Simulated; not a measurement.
## ESR parameters of MnSbSe2I

Wanted: g, the zero-field splitting and the hyperfine couplings of MnSbSe2I.

Method: DFT, PBE+U, plane-wave PAW, PAW set soft_2, collinear spin, scalar-relativistic.

This is a report of a sequence of runs, with most program output left out.

## Step 1: The structure

It takes space group C2/m (No. 12, monoclinic). The conventional cell has a = 13.319 Å, b = 4.036 Å, c = 10.105 Å, α = 90.00°, β = 91.27°, γ = 90.00°. I has 2 Mn at 2.84 Å nearest. Sb has 5 Se at 2.60 to 3.15 Å nearest. Nearest to Se lie 3 Sb at 2.60 to 3.15 Å and 2 Mn at 2.78 Å. Nearest to Se lie 2 Mn at 2.66 to 2.77 Å and 2 Sb at 2.73 Å. Nearest to Mn lie 2 Se at 2.77 Å and 4 I at 2.84 Å. Nearest to Mn lie 6 Se at 2.66 to 2.78 Å. Farther neighbours and most contacts between anions are not listed.

The structure is an entry of the Crystallography Open Database.

The 2 Mn moments of the cell that is run start parallel. In a paramagnet exchange averages the ions' tensors into one line, which the cell's tensor stands for; it tells nothing where the spins pair up instead.

## Step 2: Parallel moments first

Parallel moments are the state that a strong field would give, and the simplest one in which the ions' g tensors add up.

input.yaml

```yaml
crystal:
  lattice:
    - [6.6595, -2.01795, 0.0]
    - [6.6595, 2.01795, 0.0]
    - [-0.2239658708, 0.0, 10.1025177203]
  atoms:
    - { symbol: I, position: [0.63664, 0.63664, 0.9229] }
    - { symbol: I, position: [0.36336, 0.36336, 0.0771] }
    - { symbol: Sb, position: [0.70615, 0.70615, 0.31524] }
    - { symbol: Sb, position: [0.29385, 0.29385, 0.68476] }
    - { symbol: Se, position: [0.6389, 0.6389, 0.55477] }
    - { symbol: Se, position: [0.3611, 0.3611, 0.44523] }
    - { symbol: Se, position: [0.92558, 0.92558, 0.74199] }
    - { symbol: Se, position: [0.07442, 0.07442, 0.25801] }
    - { symbol: Mn, position: [0.0, 0.0, 0.0], spin: 5.0 }
    - { symbol: Mn, position: [0.0, 0.0, 0.5], spin: 5.0 }
magnetization:
  spin_polarized: true
kpoints:
  mp_grid: { grid: [5, 5, 2] }
scf:
  lower_state_search: "off"
  occupations: { method: fermi_dirac, width: 0.01 }
hamiltonian:
  xc: pbe
  hubbard: [{ species: Mn, l: d, u_eff: 4 }]
output:
  efg:
    contact_densities: true
    quadrupole_moments_barn: { I: -0.68822, Sb: -0.543, Mn: 0.33 }
  forces: true
  eigenstates:
    nscf_kmesh: { grid: [5, 5, 2] }
    top_band: c102
    magnetocrystalline_anisotropy:
      directions:
# [... lines on directions and stored grids left out ...]
```

Started as:

```sh
> dft run input.yaml --threads 2 --pin off --max-ram 5120MiB --backend cpu --events-out ev --progress --plain --runs-dir out
```

It took 2.6 min on 2 threads of Intel Xeon 6975P-C (Granite Rapids), shared host; peak memory 2 GiB.

The cell carries 10.00 μB, but the spin-orbit pass declined: the parallel state is no minimum against a turn of the moments, as in an antiferromagnet. The run is repeated with a compensated pattern of the same cell; there g counts the ions' own orbital moments, each along its spin, and leaves out the ligands' share.

## Step 3: The main run

One collinear run gives the spin density, also at the nuclei; a second pass then couples the two spin channels by spin-orbit coupling for several directions of the moment, which gives orbital moments and direction energies. U = 4 eV on Mn is meant to offset the tendency of semilocal functionals to spread the spin.

input.yaml: that of step 2 with these lines changed.

```diff
@@ -15,3 +15,3 @@
     - { symbol: Mn, position: [0.0, 0.0, 0.0], spin: 5.0 }
-    - { symbol: Mn, position: [0.0, 0.0, 0.5], spin: 5.0 }
+    - { symbol: Mn, position: [0.0, 0.0, 0.5], spin: -5.0 }
 magnetization:
```

Wall time 2.6 min (2 threads); peak memory 1.7 GiB.

The moments cancel in the cell; S = 5/2 on each ion. Mn (atom 9) has 2 Se + 4 I at 2.77 to 2.84 Å round it and 4.52 μB in its sphere.

The spin-orbit pass by direction; the orbital moments are those of the ions, each taken along its own spin and added:

```
direction  energy (meV)  orbital moment (μB)  on atom 9 (μB)
  [1 0 0]        0.0000               0.0188          0.0131
  [0 1 0]        0.2063               0.0172          0.0119
  [0 0 1]       -0.7281               0.0227          0.0171
  [1 1 0]        0.1018               0.0180          0.0125
  [1 0 1]       -0.4914               0.0229          0.0166
  [0 1 1]       -0.2623               0.0200          0.0145
  [1 1 1]       -0.2600               0.0210          0.0150
```

With g(n) = 2.0023 + L(n)/S, L and S summed over the cell's ions (S = 5), fitted to a symmetric tensor and averaged over the point group, the principal values are:

```
     g  axis x  axis y  axis z
2.0058    0.00    1.00    0.00
2.0059    0.92    0.00   -0.40
2.0070    0.40    0.00    0.92
```

The direction energies per ion, fitted to a tensor and divided by S(S − 1/2), give D = -0.697 cm⁻¹ (-20.9 GHz), E = -0.0745 cm⁻¹ (-2.23 GHz).

Isotropic hyperfine couplings from the spin density at the nuclei:

```
atom  nucleus  atoms with this value  A_iso (MHz)
   9     ⁵⁵Mn                      1        -87.0
  10     ⁵⁵Mn                      1        -80.2
```

The ion's own value rests on core polarisation and comes out too small in this program at this level.

## Step 4: Levels and settings side by side

No level is known beforehand to be right for these quantities, so the functional, U and numerical settings are varied. All functionals run on PAW datasets made for PBE.

Times are on 2 threads of Intel Xeon 6975P-C (Granite Rapids), shared host.

```
                                       run   mesh     time    moment (μB)      g₁      g₂      g₃  D (MHz)  A_iso ⁵⁵Mn (MHz)
                             PBE+U Mn 4 eV  5×5×2  2.6 min           5.00       -       -       -        -             -75.5
               PBE+U Mn 4 eV, antiparallel  5×5×2  2.6 min  4.52 (sphere)  2.0058  2.0059  2.0070   -20882             -87.0
                         PBE, antiparallel  5×5×2  2.7 min  4.30 (sphere)  2.0105  2.0105  2.0123   -27416             -90.4
                      r2SCAN, antiparallel  5×5×2  2.2 min  4.45 (sphere)  2.0067  2.0068  2.0081   -19112             -67.3
PBE+U Mn 4 eV, cutoff 750 eV, antiparallel  5×5×2  3.8 min  4.52 (sphere)  2.0057  2.0059  2.0070   -20870             -86.7
            PBEsol+U Mn 4 eV, antiparallel  5×5×2  2.6 min  4.52 (sphere)  2.0058  2.0059  2.0071   -21156             -92.4
```

## Step 5: A run with a fault

One setting is now spoilt on purpose, to see whether the program objects and how far the results move.

input.yaml: that of step 3 with these lines changed.

```diff
@@ -14,6 +14,4 @@
     - { symbol: Se, position: [0.07442, 0.07442, 0.25801] }
-    - { symbol: Mn, position: [0.0, 0.0, 0.0], spin: 5.0 }
-    - { symbol: Mn, position: [0.0, 0.0, 0.5], spin: -5.0 }
-magnetization:
-  spin_polarized: true
+    - { symbol: Mn, position: [0.0, 0.0, 0.0] }
+    - { symbol: Mn, position: [0.0, 0.0, 0.5] }
 kpoints:
```

Run time: 0.02 s. Hardware: 2 threads; peak memory 0.044 GiB.

The program refused the input. The fault: without spin polarisation there is no moment, so no g shift or coupling. The fix: switch spin polarisation on, with start moments on the magnetic atoms.

## Step 6: What came out

```yaml
spin: S = 5/2 on Mn (as for Mn²⁺ high-spin d⁵), 2 Se + 4 I at 2.77 to 2.84 Å
g: 2.0058, 2.0059, 2.0070
d: -0.697 cm⁻¹ (-20.9 GHz)
e: -0.0745 cm⁻¹ (-2.23 GHz)
a_iso_on_mn_atom_9: -87.0 MHz (⁵⁵Mn)
a_iso_on_mn_atom_10: -80.2 MHz (⁵⁵Mn)
```

As a paramagnet of local spins, MnSbSe2I has S = 5/2 on each ion and g = 2.0058, 2.0059, 2.0070, with D = -0.697 cm⁻¹ (-20.9 GHz) (PBE+U Mn 4 eV); the run puts the contact coupling on Mn at -87 MHz. The shift from the free-electron value is small, as for a half-filled shell without orbital momentum. D < 0: the spin prefers the main axis. The mean g shift is +0.009 at U = 0 eV and +0.004 at U = 4 eV. The run with cutoff 750 eV moves g by less than 0.0001. Over the levels the principal g values move by up to 0.0053. Over the levels whose D holds up it spans -0.914 cm⁻¹ (-27.4 GHz) to -0.638 cm⁻¹ (-19.1 GHz). The ion's coupling is -75 MHz with parallel and -87 MHz with antiparallel moments. The difference is the field sent by the neighbours, and the disordered paramagnet lies between. Orbital moments are counted in the atomic spheres alone. The contact coupling of a d ion comes from core polarisation, which the runs underestimate, at times by more than half, by the functional and perhaps by the program's treatment of the core; the orbital part of the hyperfine coupling isn't included. Contact couplings are scalar-relativistic, without spin-orbit terms, which matters on the heavy nuclei. In a concentrated magnet the direction energies also hold anisotropic exchange.

[Logs are printed without paths, hosts, clocks, repeated set-up lines and the standing remarks that a program may print on its own settings, such as how far it seeks lower states.]

[Hosts, paths, dates, database ids (printed as entryN), source tags and the programs' standing remarks are cut or masked in the printed files.]

[A later check with an all-electron program, on Mn²⁺ in one crystal, gave about the same coupling, so for Mn the shortfall against experiment is probably not the program's treatment of the core; other ions were not checked so.]
